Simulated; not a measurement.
# Bands by layer and vacuum level of the (210) face of CsCl-type SnSb (slab Sn6Sb5)

Wanted: the bands by layer, the work function or ionisation potential, and valence spectra of the (210) face of CsCl-type SnSb (slab Sn6Sb5).

Calculated with an electronic-structure code; DFT, PBEsol, plane-wave PAW, default files, scalar-relativistic, in the first sound run; inputs show where later runs differ.

**1. Starting point**

The structure is cubic, space group Pm-3m (No. 221). Conventional cell: a = 3.502 Å, b = 3.502 Å, c = 3.502 Å, α = 90.00°, β = 90.00°, γ = 90.00°. Sb has 8 Sn at 3.03 Å nearest. Nearest to Sn lie 8 Sb at 3.03 Å. Farther neighbours are not listed.

**2. The crystal that the slab is cut from**

The crystal itself, as given and without relaxation, is the reference for what the surface changes.

Contents of input.yaml:

```yaml
crystal:
  lattice:
    - [3.502, 0.0, 0.0]
    - [0.0, 3.502, 0.0]
    - [0.0, 0.0, 3.502]
  atoms:
    - { symbol: Sb, position: [0.0, 0.0, 0.0] }
    - { symbol: Sn, position: [0.5, 0.5, 0.5] }
kpoints:
  mp_grid: { grid: [6, 6, 6] }
scf:
  occupations: { method: fermi_dirac, width: 0.05 }
  n_extra_bands: 4
hamiltonian:
  xc: pbesol
  pseudopotentials: { kind: paw }
output:
  forces: true
  stress: true
```

Launch:

```bash
$ dft run input.yaml --threads 4 --pin off --max-ram 14336MiB --backend cpu --events-out ev --progress --plain --runs-dir out
```

Numbers of over 12 decimals in the logs are rounded to 6 here.

Log:

```text
scf.n_extra_bands = 4 over 15 filled bands (N_el = 29.0): the run solves 19 bands
Engine: dft, aarch64-unknown-linux-gnu
Pseudopotentials: kind: paw
Pseudopotential: Sb, paw, valence charge 15, recommended cutoff 420 eV (normal), Sb.paw
Pseudopotential: Sn, paw, valence charge 14, recommended cutoff 420 eV (normal), Sn.paw
Functional definition: PBEsol
  exchange = pbesol_x
  correlation = pbesol_c
Crystal: 2 atoms, lattice volume = 42.949 Å³
Basis set: ecut = 420 eV, 847 PW (Γ), exchange–correlation on 48×48×48 points (8 copies of the dense FFT grid, shifted against one another)
Bands: 19, of which v1, the nominal top of the filled ones, is band 15 counted from 1 (14 counted from 0)
Symmetry: 48 space group operations
Space group: Pm-3m (ITA 221), of the structure as read, at distance tolerance 3.5e-5 Å
k-points: 20 of 216
Non-local potential: Sb, projectors of the file, l = 0: 2, l = 1: 2, l = 2: 2, l = 3: 2
Non-local potential: Sn, projectors of the file, l = 0: 2, l = 1: 2, l = 2: 2, l = 3: 2
PAW form: soft (Blöchl's): semilocal exchange-correlation on the pseudo side does not see the compensation charge
PAW frozen core: Sb, regenerated for the run's functional, and the local potential with it (the file was generated under x = pbe(κ = 0.804, μ = 0.219515), c = pbe(β = 0.066725))
PAW frozen core: Sn, regenerated for the run's functional, and the local potential with it (the file was generated under x = pbe(κ = 0.804, μ = 0.219515), c = pbe(β = 0.066725))
PAW one-centre angular grid: Sb, 590 points (default); XC on 64 Gauss nodes
PAW one-centre angular grid: Sn, 590 points (default); XC on 64 Gauss nodes
Initial density: superposition of atomic densities (neutral atoms: chi_scale 0, normalization atom), corrected by the library's trained network
Initial wavefunctions: pseudopotential atomic-orbital guess
Functional: x = pbesol(κ = 0.804, μ = 0.123457), c = pbesol(β = 0.046)
SCF iter   1: F=—  HF=-12357.284124 eV  |F-HF|=—  |Δ(HF+E_count)|=         —  Δρ=3.31e-3  dr2=7.22e-3  ethr=1.77e-3  ⟨swp⟩=7.0  Hψ=2029  notcnv=0
preconditioner: auto → Resta (q_TF=auto, 2.555 Å⁻¹)  ε∞=2.6  [insulator: Δε(μ)=0.342 eV  Ē_g=23.762 eV  σ=0.050 eV  W_gap=0.55  n_scr=18 (ndim 8)  ℏωp=30.5 eV  f_vac=0.000  D(μ)=1.16/eV (n_scr^D=6)  ε∞_Penn≈2.6]
SCF iter   2: F=—  HF=-12357.279703 eV  |F-HF|=—  |Δ(HF+E_count)|=   4.42e-3  Δρ=1.63e-3  dr2=1.05e-3  ethr=2.49e-5  ⟨swp⟩=2.9  Hψ=857  notcnv=0  defer=2
SCF iter   3: F=—  HF=-12357.279321 eV  |F-HF|=—  |Δ(HF+E_count)|=   3.82e-4  Δρ=2.93e-4  dr2=3.27e-5  ethr=3.61e-6  ⟨swp⟩=2.0  Hψ=668  notcnv=0  defer=2
SCF iter   4: F=—  HF=-12357.279310 eV  |F-HF|=—  |Δ(HF+E_count)|=   1.10e-5  Δρ=1.16e-4  dr2=3.44e-6  ethr=1.13e-7  ⟨swp⟩=2.1  Hψ=665  notcnv=0  defer=2
SCF iter   5: F=—  HF=-12357.279311 eV  |F-HF|=—  |Δ(HF+E_count)|=   4.73e-7  Δρ=2.32e-5  dr2=1.50e-7  ethr=1.19e-8  ⟨swp⟩=2.5  Hψ=570  notcnv=0  defer=2
SCF iter   6: F=-12357.279311 eV  HF=-12357.279311 eV  |F-HF|=4.62e-10  |Δ(HF+E_count)|=   1.83e-8  Δρ=1.87e-6  dr2=9.98e-10  ethr=3.45e-10  ⟨swp⟩=4.1  Hψ=1147  notcnv=0
SCF 1 converged in 6 iterations: F = -12357.279311 eV  dr2 = 9.98e-10
  greatest PAW one-centre occupation: 0.997 electrons in one spin orbital (limit 2), on the Sb atom at site 0 (counted from 0), in its partial waves of l = 2
SCF converged after 6 iterations
Free energy (F): -12357.279311 eV
Harris-Foulkes:  -12357.279311 eV  (|F-HF|=4.62e-10)
Internal energy: -12357.270367 eV  (E = F + TS)
E sigma→0 (E₀):  -12357.274839 eV
Entropy (-TS):   -0.008943 eV (-4.472 meV/atom)
Fermi energy:    15.232366 eV
--- Per-component energies (eV) ---
  E_band       = -121.810968
  E_kinetic    = 401.924749
  E_local      = -1909.816348  (includes V_loc(G=0)·N_el)
  E_nonlocal   = 334.297344
  E_hartree    = 1049.433283
  E_xc         = -521.095308
  E_vxc        = -199.180758  (∫ρ·V_xc dr)
  E_paw        = -8564.372914  (= ΣΔE_a)
  E_vpaw       = -847.900805  (= ΣTr[D̂ρ^β])
  E_aug_tail   = -0.000002  (compensation charges beyond the density's cutoff)
  E_ewald      = -3148.257867
  E_core_change = 0.616697  (= ΣΔE_core)
  E_smearing   = -0.008943  (= −TS)
  E_closure    = -0.000000  (closes the sum)
  Σ components = -12357.279311   (vs F -12357.279311, Δ=0.00e0)
--- Forces (eV/Å), atoms counted from 1 ---
  atom   1  Sb     0.00000000     0.00000000     0.00000000
  atom   2  Sn     0.00000000     0.00000000     0.00000000
  max |Σ_I F_I| component: 9.47e-30 eV/Å
--- Stress (GPa, compression-positive) ---
       18.411855       0.000000       0.000000
        0.000000      18.411855       0.000000
        0.000000       0.000000      18.411855
  P = ⅓ Tr σ = 18.4119 GPa (184.119 kbar)
```

It took 0.49 s on 4 threads of Arm Neoverse V1, shared host; peak memory 0.31 GiB; 1.3 s of CPU time.

This step gave:

```yaml
free_energy: -12357.2793 eV
energy_at_zero_smearing: -12357.2748 eV
smearing_term_ts: 0.008943 eV
fermi_energy: 15.23 eV
symmetry_operations: 48
pressure: 18.41 GPa
```

At this lattice the functional leaves a pressure of 18.4 GPa, which widens the bands against the functional's own equilibrium.

The run ends at a pressure of 18.41 GPa.

**3. Relaxing the atoms**

System of this step: Sn6Sb5. The cell holds 11 atoms: 6 Sn and 5 Sb. Its edges and angles: a = 3.502 Å, b = 7.831 Å, c = 20.831 Å, α = 90.0°, β = 90.0°, γ = 90.0°. It derives from SnSb. How the cell was made: not stoichiometric; both faces alike. Regions: L1, 1 atom (1 Sn); L2, 1 atom (1 Sb); L3, 1 atom (1 Sn); mid, 5 atoms (3 Sb and 2 Sn); rest, 3 atoms (2 Sn and 1 Sb). Vacuum lies along c.

Levels and vacuum steps follow bond lengths, so the atoms are relaxed first. 3 atoms are held to stand for the bulk.

Contents of input.yaml:

```yaml
crystal:
  lattice:
    - [3.502, 0.0, 0.0]
    - [0.0, 7.8307100572, 0.0]
    - [0.0, 0.0, 20.8307100572]
  atoms:
    - { symbol: Sn, position: [0.5, 0.016878058, 0.687960709] }
    - { symbol: Sb, position: [1.0, 0.716878058, 0.650368567] }
    - { symbol: Sn, position: [0.5, 0.416878058, 0.612776425] }
    - { symbol: Sb, position: [1.0, 0.116878058, 0.575184284] }
    - { symbol: Sn, position: [0.5, 0.816878058, 0.537592142] }
    - { symbol: Sb, position: [1.0, 0.516878058, 0.5] }
    - { symbol: Sn, position: [0.5, 0.216878058, 0.462407858] }
    - { symbol: Sb, position: [1.0, 0.916878058, 0.424815716] }
    - { symbol: Sn, position: [0.5, 0.616878058, 0.387223575] }
    - { symbol: Sb, position: [1.0, 0.316878058, 0.349631433] }
    - { symbol: Sn, position: [0.5, 0.016878058, 0.312039291] }
kpoints:
  mp_grid: { grid: [8, 4, 1] }
scf:
  occupations: { method: fermi_dirac, width: 0.05 }
  n_extra_bands: 10
hamiltonian:
  xc: pbesol
  pseudopotentials: { kind: paw }
output:
  forces: true
  write_potential: true
  volumetric_format: []
relax:
  f_tol: 0.03
  max_steps: 45
  constraints: [{ sites: [4, 5, 6] }]
```

Log:

```text
[...]
Crystal: 11 atoms, lattice volume = 571.244 Å³
Basis set: ecut = 420 eV, 11117 PW (Γ), exchange–correlation on 48×108×288 points (8 copies of the dense FFT grid, shifted against one another)
Bands: 90, of which v1, the nominal top of the filled ones, is band 80 counted from 1 (79 counted from 0)
Symmetry: 4 space group operations
[...]
k-points: 15 of 32
[...]
SCF iter   1: F=—  HF=-67735.139195 eV  |F-HF|=—  |Δ(HF+E_count)|=         —  Δρ=2.24e-3  dr2=7.19e-2  ethr=1.77e-3  ⟨swp⟩=9.3  Hψ=6210  notcnv=0  defer=1
[...]
SCF iter   6: F=-67735.117745 eV  HF=-67735.117745 eV  |F-HF|=3.27e-7  |Δ(HF+E_count)|=   4.08e-6  Δρ=1.21e-5  dr2=2.65e-6  ethr=1.42e-8  ⟨swp⟩=13.5  Hψ=14323  notcnv=0
SCF 1 converged in 6 iterations: F = -67735.117745 eV  dr2 = 2.65e-6
[...]
relax step   1: F+E_penalty+E_count = -67735.11774479 eV  Δ(F+E_penalty+E_count) = +0.000e0 eV  max|allowed force component| = 9.075e-1 eV/Å  Δτ_max = 0.0000 Å  (6 SCF iters, dr2 threshold 2.25e-5 eV, accepted)
[...]
iter 1 solved again at ethr=1.16e-4 eV; its pass at ethr=3.10e-3 eV (dr2=1.85e-1 eV) is discarded
[...]
SCF iter   5: F=-67735.943929 eV  HF=-67735.943944 eV  |F-HF|=1.44e-5  |Δ(HF+E_count)|=   1.03e-6  Δρ=3.36e-5  dr2=1.77e-5  ethr=3.24e-8  ⟨swp⟩=11.5  Hψ=13862  notcnv=0
SCF 2 converged in 5 iterations: F = -67735.943929 eV  dr2 = 1.77e-5
[...]
relax step   2: F+E_penalty+E_count = -67735.94392941 eV  Δ(F+E_penalty+E_count) = -8.262e-1 eV  max|allowed force component| = 4.047e-1 eV/Å  Δτ_max = 0.1916 Å  (5 SCF iters, dr2 threshold 5.15e-5 eV, accepted)
SCF iter   1: F=—  HF=-67736.241121 eV  |F-HF|=—  |Δ(HF+E_count)|=         —  Δρ=2.83e-3  dr2=9.15e-2  ethr=7.42e-4  ⟨swp⟩=6.5  Hψ=3576  notcnv=0  defer=20
[...]
SCF iter   6: F=-67736.229878 eV  HF=-67736.229878 eV  |F-HF|=2.77e-8  |Δ(HF+E_count)|=   1.64e-6  Δρ=6.26e-6  dr2=2.93e-7  ethr=6.44e-9  ⟨swp⟩=12.3  Hψ=13271  notcnv=0
SCF 3 converged in 6 iterations: F = -67736.229878 eV  dr2 = 2.93e-7
relax step   3: F+E_penalty+E_count = -67736.22987759 eV  Δ(F+E_penalty+E_count) = -2.859e-1 eV  max|allowed force component| = 2.374e-1 eV/Å  Δτ_max = 0.1947 Å  (6 SCF iters, dr2 threshold 1.02e-5 eV, accepted)
[...]
relax step   4: F+E_penalty+E_count = -67736.35704336 eV  Δ(F+E_penalty+E_count) = -1.272e-1 eV  max|allowed force component| = 2.314e-1 eV/Å  Δτ_max = 0.1946 Å  (5 SCF iters, dr2 threshold 1.12e-5 eV, accepted)
[...]
relax step   5: F+E_penalty+E_count = -67736.43957788 eV  Δ(F+E_penalty+E_count) = -8.253e-2 eV  max|allowed force component| = 1.450e-1 eV/Å  Δτ_max = 0.1932 Å  (6 SCF iters, dr2 threshold 1.84e-5 eV, accepted)
[...]
relax step   6: F+E_penalty+E_count = -67736.46185761 eV  Δ(F+E_penalty+E_count) = -2.228e-2 eV  max|allowed force component| = 1.216e-1 eV/Å  Δτ_max = 0.1913 Å  (6 SCF iters, dr2 threshold 8.25e-6 eV, accepted)
[...]
relax step   7: F+E_penalty+E_count = -67736.47088315 eV  Δ(F+E_penalty+E_count) = -9.026e-3 eV  max|allowed force component| = 7.598e-2 eV/Å  Δτ_max = 0.0778 Å  (4 SCF iters, dr2 threshold 5.80e-6 eV, accepted)
[...]
relax step   8: F+E_penalty+E_count = -67736.47309630 eV  Δ(F+E_penalty+E_count) = -2.213e-3 eV  max|allowed force component| = 4.697e-2 eV/Å  Δτ_max = 0.0464 Å  (4 SCF iters, dr2 threshold 2.26e-6 eV, accepted)
SCF iter   1: F=—  HF=-67736.474041 eV  |F-HF|=—  |Δ(HF+E_count)|=         —  Δρ=1.65e-4  dr2=3.05e-4  ethr=5.91e-7  ⟨swp⟩=3.3  Hψ=3447  notcnv=0  defer=16
[...]
SCF iter   5: F=-67736.474139 eV  HF=-67736.474139 eV  |F-HF|=1.46e-8  |Δ(HF+E_count)|=   3.74e-9  Δρ=1.63e-6  dr2=2.48e-8  ethr=6.29e-11  ⟨swp⟩=11.2  Hψ=10424  notcnv=0
SCF 9 converged in 5 iterations: F = -67736.474139 eV  dr2 = 2.48e-8
relax step   9: F+E_penalty+E_count = -67736.47413884 eV  Δ(F+E_penalty+E_count) = -1.043e-3 eV  max|allowed force component| = 2.685e-3 eV/Å  Δτ_max = 0.0123 Å  (5 SCF iters, accepted)
NSCF: frozen V_eff on 15 k-points
the band table was solved once a step of the walk had ended and its energy, with any forces and stress, was formed, with the checks that follow a solve (6005 applications of the Hamiltonian). They found nothing against the state; the energy, forces and stress were not computed again (output.eigenvalues in the input reference)
WARN: The output density's exchange-correlation potential varies sharply where the density is thin. Do not read a vacuum level from v_tot or v_xc, or from such a field of the output density. On a cell that repeats whose density bears no net charge and no dipole along the vacuum's axis use v_es (v_loc + v_h of the components); under efield.dipole_correction with no amplitude use v_es + v_field, which holds any externa [...]
SCF converged after 5 iterations
Free energy (F): -67736.474139 eV
[...]
Internal energy: -67736.430573 eV  (E = F + TS)
E sigma→0 (E₀):  -67736.452356 eV
Entropy (-TS):   -0.043566 eV (-3.961 meV/atom)
Fermi energy:    3.901191 eV
[...]
--- Forces (eV/Å), atoms counted from 1 ---
  atom   1  Sn    -0.00000000    -0.00036625    -0.00268485
  atom   2  Sb     0.00000000     0.00063585     0.00114281
  atom   3  Sn     0.00000000    -0.00117005     0.00046331
  atom   4  Sb     0.00000000     0.00085299     0.00084030
  atom   5  Sn     0.00000000     0.29910970     0.22313261
  atom   6  Sb     0.00000000     0.00000000     0.00000000
  atom   7  Sn    -0.00000000    -0.29910970    -0.22313261
  atom   8  Sb    -0.00000000    -0.00085299    -0.00084030
  atom   9  Sn    -0.00000000     0.00117005    -0.00046331
  atom  10  Sb    -0.00000000    -0.00063585    -0.00114281
  atom  11  Sn     0.00000000     0.00036625     0.00268485
  max |Σ_I F_I| component: 1.47e-17 eV/Å
--- Band table (eV; the first three rows and the last of 15) ---
  k-point 0: bands = [... 76 lower, 3.9554, 4.2603, 4.4595, 4.9709, 5.2321, 5.3152, 5.7261, 5.8809, ... 6 higher]
  k-point 1: bands = [... 76 lower, 4.1731, 4.5637, 4.9507, 4.9657, 5.1071, 5.4867, 5.8124, 6.0080, ... 6 higher]
  k-point 2: bands = [... 76 lower, 4.3339, 4.5945, 4.6322, 4.7247, 5.0587, 5.7104, 5.7816, 6.2944, ... 6 higher]
  k-point 14: bands = [... 76 lower, 2.1090, 2.1745, 2.2317, 2.9308, 3.0697, 3.2340, 3.4296, 4.4742, ... 6 higher]
--- Relaxed structure (9 steps of the walk, 9 accepted, 0 SCFs on fresh bases) ---
  F+E_penalty+E_count = -67736.47413884 eV   max|allowed force component| = 2.685e-3 eV/Å
  atoms:
    - { symbol: Sn, position: [0.500000, 0.098371, 0.719630] }
    - { symbol: Sb, position: [1.000000, 0.791264, 0.671949] }
    - { symbol: Sn, position: [0.500000, 0.467639, 0.630426] }
    - { symbol: Sb, position: [1.000000, 0.130053, 0.598750] }
    - { symbol: Sn, position: [0.500000, 0.816878058, 0.537592142] }
    - { symbol: Sb, position: [1.000000, 0.516878058, 0.5] }
    - { symbol: Sn, position: [0.500000, 0.216878, 0.462407858] }
    - { symbol: Sb, position: [1.000000, 0.903703, 0.401250] }
    - { symbol: Sn, position: [0.500000, 0.566117, 0.369574] }
    - { symbol: Sb, position: [1.000000, 0.242492, 0.328051] }
    - { symbol: Sn, position: [0.500000, -0.064615, 0.280370] }
```

Run time: 1.9 min. Hardware: 4 threads; peak memory 1.7 GiB.

Step by step:

```tsv
step	energy less that of the first step (eV)	largest force component (eV/Å)
1	0.0000	0.9075
2	-0.8262	0.4047
3	-1.1121	0.2374
4	-1.2393	0.2314
5	-1.3218	0.1450
6	-1.3441	0.1216
7	-1.3531	0.0760
8	-1.3554	0.0470
9	-1.3564	0.0027
```

The run keeps the 4 symmetry operations that it works with, so distortions that break them were not tested.

The atoms that moved most (Å):

```tsv
atom	dx	dy	dz	length
Sn1	0.000	0.638	0.660	0.918
Sn11	0.000	-0.638	-0.660	0.918
Sb10	0.000	-0.582	-0.450	0.736
Sb2	0.000	0.582	0.450	0.736
Sn9	0.000	-0.397	-0.368	0.541
Sn3	0.000	0.397	0.368	0.541
Sb8	0.000	-0.103	-0.491	0.502
Sb4	0.000	0.103	0.491	0.502
```

This step gave:

```yaml
free_energy: -67736.4741 eV
energy_at_zero_smearing: -67736.4524 eV
smearing_term_ts: 0.04357 eV
fermi_energy: 3.901 eV
symmetry_operations: 4
work_function_upper_face: 4.009 eV
work_function_lower_face: 4.009 eV
```

Moves this large partly reflect the lattice, which isn't this functional's own: the parent crystal stands at 18.4 GPa.

(Continued in part 2 of 3.)

[Logs are printed without paths, hosts, clocks, repeated set-up lines and the standing remarks that a program may print on its own settings, such as how far it seeks lower states.]

[Hosts, paths, dates, database ids (printed as entryN), source tags and the programs' standing remarks are cut or masked in the printed files.]

[Maps of the electrostatic potential energy from the program leave out the sawtooth potential of an applied field or a dipole correction, so their vacuum need not be flat; work functions include it.]
